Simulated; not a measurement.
Records of electronic-structure calculations. Some values are withheld and marked by numbers in brackets.

```xyz
3
Lattice="3.962 0.000 0.000 -1.981 3.432 0.000 0.000 0.000 18.130" Properties=species:S:1:pos:R:3 subject="Bands by layer and vacuum level of monolayer T-MgBr2, strain +4 %" method="DFT, PBEsol, plane-wave PAW, scalar-relativistic; PAW set soft_1" program="unnamed code" settings_of_one_run="cutoff 420 eV, 12×12×1 k-mesh, Fermi-Dirac occupations, smearing width 0.02 eV, photon energies (21.2, 150, 600, 1486.7, 9251.7) eV, gaussian fwhm 0.35 eV, lorentzian fwhm at zero 0.2 eV, lorentzian slope 0.03 eV per eV, sample temperature 20 K, light linear, analyser angle 10 deg from the beam (unpolarised) or the polarisation (linear), emission gaussian fwhm 0.5 eV, emission angle 75 deg from the normal, DOS method Gaussian, spectral half width 0.1 eV, supercell matrix ([1, 0, 0], [0, 1, 0], [0, 0, 1]), primitive lattice ([3.9624, 0.0, 0.0], [-1.9812, 3.431539, 0.0], [0.0, 0.0, 18.13]) Å, paw, PAW set soft 1" cost="2 runs, 15 s in all on 4 threads of Intel Xeon at 2.50GHz (Skylake/Cascade Lake), shared host (the runs of this entry)" notes="The affinity uses the Kohn–Sham gap, which is too small, so the true affinity is lower and the true ionisation potential usually higher." ionisation_potential="7.57 eV" electron_affinity_kohn_sham="[1]"
Br    0.000    2.288   10.509
Mg    0.000    0.000    9.065
Br    1.981    1.144    7.621
```

Q: Give the missing entries.

[1] electron affinity (Kohn–Sham) (MgBr2): 2.88 eV. The valence top of monolayer T-MgBr2, strain +4 % lies 7.57 eV below the vacuum and the lowest empty level 2.88 eV.

[Logs are printed without paths, hosts, clocks, repeated set-up lines and the standing remarks that a program may print on its own settings, such as how far it seeks lower states.]

[Hosts, paths, dates, database ids (printed as entryN), source tags and the programs' standing remarks are cut or masked in the printed files.]

[Maps of the electrostatic potential energy from the program leave out the sawtooth potential of an applied field or a dipole correction, so their vacuum need not be flat; work functions include it.]
